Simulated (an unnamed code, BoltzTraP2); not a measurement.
# ZnCdS2: deformation potentials from strained cells

Aim: how do the band edges of ZnCdS2 move and split under small strains? The cell was relaxed beforehand at this level; its volume lies 2.5 % under that of the starting entry.

Method: DFT PBEsol, scalar-relativistic, plane waves, PAW, in the unnamed code.

### 1. Set-up

The structure is tetragonal, space group P-4m2 (No. 115). Conventional cell: a = 3.927 Å, b = 3.927 Å, c = 5.656 Å, α = 90.00°, β = 90.00°, γ = 90.00°. Nearest to Zn lie 4 S at 2.34 Å. Nearest to Cd lie 4 S at 2.51 Å. S has 2 Zn at 2.34 Å and 2 Cd at 2.51 Å nearest. Farther neighbours and most contacts between anions are not listed.

As a file:

```cif
data_structure
_symmetry_space_group_name_H-M 'P-4m2'
_symmetry_Int_Tables_number 115
_cell_length_a 3.9270
_cell_length_b 3.9270
_cell_length_c 5.6555
_cell_angle_alpha 90.000
_cell_angle_beta 90.000
_cell_angle_gamma 90.000
_cell_volume 87.22
loop_
_atom_site_label
_atom_site_type_symbol
_atom_site_symmetry_multiplicity
_atom_site_Wyckoff_symbol
_atom_site_fract_x
_atom_site_fract_y
_atom_site_fract_z
_atom_site_occupancy
Zn1 Zn 1 d 0.00000 0.00000 0.50000 1
Cd1 Cd 1 b 0.50000 0.50000 0.00000 1
S1 S 2 g 0.50000 0.00000 0.27535 1
```

### 2. Tight relaxation

The runs that follow take small differences, which need a base closer to rest than an ordinary relaxation gives.

input.yaml

```yaml
crystal:
  lattice:
    - [3.9270089582, 0.0, 0.0]
    - [0.0, 3.9270089582, 0.0]
    - [0.0, 0.0, 5.6555104247]
  atoms:
    - { symbol: Zn, position: [0.0, 0.0, 0.5] }
    - { symbol: Cd, position: [0.5, 0.5, 0.0] }
    - { symbol: S, position: [0.5, 0.0, 0.2753523338] }
    - { symbol: S, position: [0.0, 0.5, 0.7246476662] }
kpoints:
  mp_grid: { grid: [8, 8, 6] }
hamiltonian:
  xc: pbesol
scf:
  occupations: { method: fixed }
output:
  forces: true
  stress: true
  eigenvalues: true
  write_density: true
  write_potential: true
  elf: true
  volumetric_format: npy
relax:
  adjacent_minimum: "off"
  f_tol: 0.001
  max_steps: 60
  cell: { stress_tol: 0.01 }
```

Run with:

```
$ dft run input.yaml --threads 2 --pin off --max-ram 5120MiB --backend cpu --events-out ev --progress --plain --runs-dir out
```

Numbers of over 12 decimals in the logs are rounded to 6 here.

What it wrote:

```text
Engine: dft, aarch64-unknown-linux-gnu
Pseudopotentials: kind: paw
Pseudopotential: Zn, paw, valence charge 12, recommended cutoff 420 eV (normal), Zn.paw
Pseudopotential: Cd, paw, valence charge 20, recommended cutoff 420 eV (normal), Cd.paw
Pseudopotential: S, paw, valence charge 6, recommended cutoff 420 eV (normal), S.paw
Functional definition: PBEsol
  exchange = pbesol_x
[...]
F+E_penalty+E_count = -13237.60024326 eV   max|allowed force component| = 5.330e-5 eV/Å   (the final SCF, on the basis selected at the relaxed cell)
  cell:  # Å, volume = 87.2209 Å³
    - [3.927505, 0.0, 0]
    - [0.0, 3.927505, 0.0]
    - [0, 0.0, 5.654410]
  atoms:
    - { symbol: Zn, position: [0, 0.0, 0.5] }
    - { symbol: Cd, position: [0.5, 0.5, 0.0] }
    - { symbol: S, position: [0.5, 0.0, 0.275382] }
    - { symbol: S, position: [0, 0.5, 0.724618] }
[key lines of the parts left out:]
SCF converged after 5 iterations
Free energy (F): -13237.600243 eV
Fermi energy:    6.637504 eV
P = ⅓ Tr σ = -0.0003 GPa (-0.003 kbar)
```

Wall time 25 s (2 threads of Arm Neoverse V2, shared host); peak memory 0.42 GiB.

Little changed from the start: no atom moved by 0.005 Å and no cell edge by 0.1 %.

Numbers from this step:

| Item | Value |
| --- | --- |
| free energy | -13237.6002 eV |
| pressure | -2.74e-4 GPa |
| energy per atom | -3309.4001 eV |
| volume per atom | 21.81 Å³ |
| VBM k | 0, 0, 0 |
| CBM k | 0, 0, 0 |
| gap on the ground-state mesh | 1.377 eV |
| direct gap on the ground-state mesh | 1.377 eV |

### 3. Effective masses

Central differences along 13 directions give the curvature at each extremum. Two step lengths are used, which the caption names.

input.yaml

```yaml
crystal:
  lattice:
    - [3.9275049747, 0.0, 0.0]
    - [0.0, 3.9275049747, 0.0]
    - [0.0, 0.0, 5.6544103619]
  atoms:
    - { symbol: Zn, position: [0.0, 0.0, 0.5] }
    - { symbol: Cd, position: [0.5, 0.5, 0.0] }
    - { symbol: S, position: [0.5, 0.0, 0.2753819917] }
    - { symbol: S, position: [0.0, 0.5, 0.7246180083] }
kpoints:
  mp_grid: { grid: [8, 8, 6] }
hamiltonian:
  xc: pbesol
scf:
  occupations: { method: gaussian, width: 0.01 }
  n_extra_bands: 10
output:
  eigenvalues: true
  eigenstates:
    kpoints:
      - [0.0, 0.0, 0.0]
      - [0.005000655, 0.0, 0.0]
      - [0.0, 0.005000655, 0.0]
      - [0.0, 0.0, 0.007199419]
      - [0.003535997, 0.003535997, 0.0]
      - [0.003535997, -0.003535997, 0.0]
      - [0.003535997, 0.0, 0.005090758]
      - [0.003535997, 0.0, -0.005090758]
      [... 98 more points cut here ...]
checkpoint:
  read: start.run
  write: ck
  compress: false
  write_wavefunctions: false
  write_every: 100000
```

What it wrote:

```text
Warning: checkpoint.read: basis.xc_grid differs: saved 2, current 1 (points along each axis for each point of the dense box; where the key is left out runs that use forces, runs that use the stress, dielectric runs by a finite field, finite-displacement phonons, runs of phonons.displacement_patterns under a GGA or a meta-GGA, phonons by method: dfpt, dielectric runs by the response, runs on support functions, runs on [...]
[...]
--- Band table (eV; the first three rows and the last of 60) ---
  k-point 0: bands = [... 18 lower, 4.4507, 6.4601, 6.6375, 6.6375, 8.0140, 10.0342, 10.7264, 12.9898, ... 6 higher]
  k-point 1: bands = [... 18 lower, 4.5649, 5.8873, 6.4654, 6.4654, 8.6494, 10.1290, 10.7868, 12.6665, ... 6 higher]
  k-point 2: bands = [... 18 lower, 4.8703, 4.9601, 6.0524, 6.0524, 9.6927, 10.3961, 10.8797, 11.9772, ... 6 higher]
  k-point 59: bands = [... 18 lower, 3.9438, 4.0021, 4.0021, 4.1491, 12.0007, 12.0007, 12.1039, 12.4862, ... 6 higher]
[key lines of the parts left out:]
SCF converged after 3 iterations
Free energy (F): -13237.600337 eV
Fermi energy:    7.325796 eV
```

It took 19 s on 2 threads; peak memory 0.42 GiB; 37 s of CPU time.

Numbers from this step:

- free energy: -13237.6003 eV
- gap: 1.377 eV
- least direct gap at the extrema: 1.377 eV

Principal masses from central differences at 0.008 and 0.03 1/Å; none where several bands meet, where no mass tensor could be fitted or where the gap at the point is too small for a parabola. Band extrema:

| band | point | k1 | k2 | k3 | valleys in the zone | degeneracy | E - E_VBM (eV) | direct gap there (eV) | m1 (m_e) | m2 (m_e) | m3 (m_e) | DOS mass of one valley (m_e) | conductivity mass (m_e) | non-parabolicity (1/eV) |
| --- | --- | --- | --- | --- | --- | --- | --- | --- | --- | --- | --- | --- | --- | --- |
| conduction | Γ | 0 | 0 | 0 | 1 | 1 | 1.377 | 1.377 | 0.136 | 0.136 | 0.149 | 0.14 | 0.14 | - |
| valence | Γ | 0 | 0 | 0 | 1 | 2 | 0 | 1.377 | - | - | - | - | - | - |

The refined gap is 1.377 eV, within a few meV of the value on the ground-state mesh.

### 4. Strained cell: uniform, +0.5 %

Uniform scaling of the cell gives the volume potentials and the stiffness against it.

The cell differs from the one that the last finished run ended in (a 3.928 → 3.947 Å, b 3.928 → 3.947 Å, c 5.654 → 5.683 Å).

input.yaml

```yaml
crystal:
  lattice:
    - [3.9471424995, 0.0, 0.0]
    - [0.0, 3.9471424995, 0.0]
    - [0.0, 0.0, 5.6826824137]
  atoms:
    - { symbol: Zn, position: [0.0, 0.0, 0.5] }
    - { symbol: Cd, position: [0.5, 0.5, 0.0] }
    - { symbol: S, position: [0.5, 0.0, 0.2753819917] }
    - { symbol: S, position: [0.0, 0.5, 0.7246180083] }
kpoints:
  mp_grid: { grid: [6, 6, 4] }
hamiltonian:
  xc: pbesol
scf:
  occupations: { method: gaussian, width: 0.01 }
  n_extra_bands: 8
output:
  forces: true
  stress: true
  eigenvalues: true
  eigenstates: { kpoints: [[0.0, 0.0, 0.0], [0.0, 0.0, 0.0]] }
  write_potential: true
  volumetric_format: npy
relax:
  adjacent_minimum: "off"
  f_tol: 0.002
  max_steps: 30
```

What it wrote:

```text
[...]
k-point 29: bands = [... 18 lower, 3.7976, 3.8655, 3.8655, 3.9952, 11.7966, 11.7966, 11.8305, 12.2210, ... 4 higher]
--- Relaxed structure (2 steps of the walk, 2 accepted, 0 SCFs on fresh bases) ---
  F+E_penalty+E_count = -13237.59383085 eV   max|allowed force component| = 1.836e-3 eV/Å
  atoms:
    - { symbol: Zn, position: [0, 0.0, 0.5] }
    - { symbol: Cd, position: [0.5, 0.5, 0.0] }
    - { symbol: S, position: [0.5, 0.0, 0.275243] }
    - { symbol: S, position: [0, 0.5, 0.724757] }
[key lines of the parts left out:]
SCF converged after 4 iterations
Free energy (F): -13237.593831 eV
Fermi energy:    7.097437 eV
P = ⅓ Tr σ = -1.0020 GPa (-10.020 kbar)
```

Run time: 8.9 s. Hardware: 2 threads; peak memory 0.37 GiB.

Hardly anything moved in the relaxation; the energy changed by under 0.2 meV an atom.

From the run's Fermi level; bands 1 to 22 are filled. Levels at the listed points:

| k1 | k2 | k3 | band 20 (eV) | band 21 (eV) | band 22 (eV) | band 23 (eV) | band 24 (eV) | band 25 (eV) |
| --- | --- | --- | --- | --- | --- | --- | --- | --- |
| 0 | 0 | 0 | -0.839 | -0.6664 | -0.6664 | 0.6664 | 2.754 | 3.417 |
| 0 | 0 | 0 | -0.839 | -0.6664 | -0.6664 | 0.6664 | 2.754 | 3.417 |

The pressure is -1.00 GPa.

### 5. Strained cell: uniform, -0.5 %

The same strain reversed: the difference of the two runs gives the linear term.

The cell differs from the one that the last finished run ended in (a 3.947 → 3.908 Å, b 3.947 → 3.908 Å, c 5.683 → 5.626 Å).

Changes to input.yaml since step 4:

```diff
@@ -2,5 +2,5 @@
   lattice:
-    - [3.9471424995, 0.0, 0.0]
-    - [0.0, 3.9471424995, 0.0]
-    - [0.0, 0.0, 5.6826824137]
+    - [3.9078674498, 0.0, 0.0]
+    - [0.0, 3.9078674498, 0.0]
+    - [0.0, 0.0, 5.6261383101]
   atoms:
```

What it wrote:

```text
[...]
Crystal: 4 atoms, lattice volume = 85.919 Å³
Basis set: ecut = 420 eV, 1699 PW (Γ), exchange–correlation on 54×54×80 points (8 copies of the dense FFT grid, shifted against one another)
Bands: 30, of which v1, the nominal top of the filled ones, is band 22 counted from 1 (21 counted from 0)
Symmetry: 8 space group operations
[...]
k-point 29: bands = [... 18 lower, 4.0951, 4.1427, 4.1427, 4.3086, 12.2101, 12.2101, 12.3824, 12.7577, ... 4 higher]
--- Relaxed structure (3 steps of the walk, 3 accepted, 0 SCFs on fresh bases) ---
  F+E_penalty+E_count = -13237.59363590 eV   max|allowed force component| = 8.334e-6 eV/Å
  atoms:
    - { symbol: Zn, position: [0, 0.0, 0.5] }
    - { symbol: Cd, position: [0.5, 0.5, 0.0] }
    - { symbol: S, position: [0.5, 0.0, 0.275559] }
    - { symbol: S, position: [0, 0.5, 0.724441] }
[key lines of the parts left out:]
SCF converged after 3 iterations
Free energy (F): -13237.593636 eV
Fermi energy:    7.560646 eV
P = ⅓ Tr σ = 1.0822 GPa (10.822 kbar)
```

Wall time 12 s (2 threads); peak memory 0.37 GiB.

No atom moved by 0.005 Å in the relaxation.

From the run's Fermi level; bands 1 to 22 are filled. Levels at the listed points:

| k1 | k2 | k3 | band 20 (eV) | band 21 (eV) | band 22 (eV) | band 23 (eV) | band 24 (eV) | band 25 (eV) |
| --- | --- | --- | --- | --- | --- | --- | --- | --- |
| 0 | 0 | 0 | -0.8929 | -0.7096 | -0.7096 | 0.7095 | 2.661 | 3.381 |
| 0 | 0 | 0 | -0.8929 | -0.7096 | -0.7096 | 0.7095 | 2.661 | 3.381 |

The pressure is 1.08 GPa.

### 6. Strained cell: along x, +0.5 %

A stretch along x gives the potentials and stresses for that axis.

The cell differs from the one that the last finished run ended in (a 3.908 → 3.947 Å, b 3.908 → 3.928 Å, c 5.626 → 5.654 Å).

Changes to input.yaml since step 5:

```diff
@@ -2,5 +2,5 @@
   lattice:
-    - [3.9078674498, 0.0, 0.0]
-    - [0.0, 3.9078674498, 0.0]
-    - [0.0, 0.0, 5.6261383101]
+    - [3.9471424995, 0.0, 0.0]
+    - [0.0, 3.9275049747, 0.0]
+    - [0.0, 0.0, 5.6544103619]
   atoms:
```

What it wrote:

```text
[...]
Crystal: 4 atoms, lattice volume = 87.657 Å³
Basis set: ecut = 420 eV, 1719 PW (Γ), exchange–correlation on 54×54×80 points (8 copies of the dense FFT grid, shifted against one another)
Bands: 30, of which v1, the nominal top of the filled ones, is band 22 counted from 1 (21 counted from 0)
Symmetry: 4 space group operations
[...]
k-point 47: bands = [... 18 lower, 3.8955, 3.9514, 3.9588, 4.1012, 11.9382, 11.9441, 12.0210, 12.4078, ... 4 higher]
--- Relaxed structure (5 steps of the walk, 5 accepted, 0 SCFs on fresh bases) ---
  F+E_penalty+E_count = -13237.59729061 eV   max|allowed force component| = 9.869e-4 eV/Å
  atoms:
    - { symbol: Zn, position: [0.0, 0.0, 0.499594] }
    - { symbol: Cd, position: [0.5, 0.5, -0.000549679] }
    - { symbol: S, position: [0.5, 0.0, 0.275820] }
    - { symbol: S, position: [0.0, 0.5, 0.725135] }
[key lines of the parts left out:]
SCF converged after 2 iterations
Free energy (F): -13237.597291 eV
Fermi energy:    7.254276 eV
P = ⅓ Tr σ = -0.3367 GPa (-3.367 kbar)
```

The job ended after 29 s (2 threads; peak memory 0.4 GiB; 57 s of CPU time).

Hardly anything moved in the relaxation; the energy changed by under 0.2 meV an atom.

From the run's Fermi level; bands 1 to 22 are filled. Levels at the listed points:

| k1 | k2 | k3 | band 20 (eV) | band 21 (eV) | band 22 (eV) | band 23 (eV) | band 24 (eV) | band 25 (eV) |
| --- | --- | --- | --- | --- | --- | --- | --- | --- |
| 0 | 0 | 0 | -0.8567 | -0.6993 | -0.6765 | 0.6765 | 2.71 | 3.389 |
| 0 | 0 | 0 | -0.8567 | -0.6993 | -0.6765 | 0.6765 | 2.71 | 3.389 |

### 7. Strained cell: along x, -0.5 %

The same strain reversed: the difference of the two runs gives the linear term.

The cell differs from the one that the last finished run ended in (a 3.947 → 3.908 Å).

Changes to input.yaml since step 6:

```diff
@@ -2,3 +2,3 @@
   lattice:
-    - [3.9471424995, 0.0, 0.0]
+    - [3.9078674498, 0.0, 0.0]
     - [0.0, 3.9275049747, 0.0]
```

What it wrote:

```text
[...]
Crystal: 4 atoms, lattice volume = 86.785 Å³
Basis set: ecut = 420 eV, 1699 PW (Γ), exchange–correlation on 54×54×80 points (8 copies of the dense FFT grid, shifted against one another)
Bands: 30, of which v1, the nominal top of the filled ones, is band 22 counted from 1 (21 counted from 0)
Symmetry: 4 space group operations
[...]
--- Relaxed structure (4 steps of the walk, 4 accepted, 0 SCFs on fresh bases) ---
  F+E_penalty+E_count = -13237.59720970 eV   max|allowed force component| = 5.991e-4 eV/Å
  atoms:
    - { symbol: Zn, position: [1.0046228762931968e-19, 0.0, 0.500417] }
    - { symbol: Cd, position: [0.5, 0.5, 0.000570101] }
    - { symbol: S, position: [0.5, 0.0, 0.274917] }
    - { symbol: S, position: [-1.25815937251343e-19, 0.5, 0.724096] }
[key lines of the parts left out:]
SCF converged after 5 iterations
Free energy (F): -13237.597210 eV
Fermi energy:    7.411017 eV
P = ⅓ Tr σ = 0.3498 GPa (3.498 kbar)
```

The job ended after 26 s (2 threads; peak memory 0.4 GiB).

Hardly anything moved in the relaxation; the energy changed by under 0.2 meV an atom.

From the run's Fermi level; bands 1 to 22 are filled. Levels at the listed points:

| k1 | k2 | k3 | band 20 (eV) | band 21 (eV) | band 22 (eV) | band 23 (eV) | band 24 (eV) | band 25 (eV) |
| --- | --- | --- | --- | --- | --- | --- | --- | --- |
| 0 | 0 | 0 | -0.8865 | -0.7111 | -0.6876 | 0.6876 | 2.69 | 3.405 |
| 0 | 0 | 0 | -0.8865 | -0.7111 | -0.6876 | 0.6876 | 2.69 | 3.405 |

(Part 1 of 2 ends here.)

[Launcher and loader lines and one remark on files are left out of these logs.]

[Logs are printed without paths, hosts, clocks, repeated set-up lines and the standing remarks that a program may print on its own settings, such as how far it seeks lower states.]

[Hosts, paths, dates, database ids (printed as entryN), source tags and the programs' standing remarks are cut or masked in the printed files.]
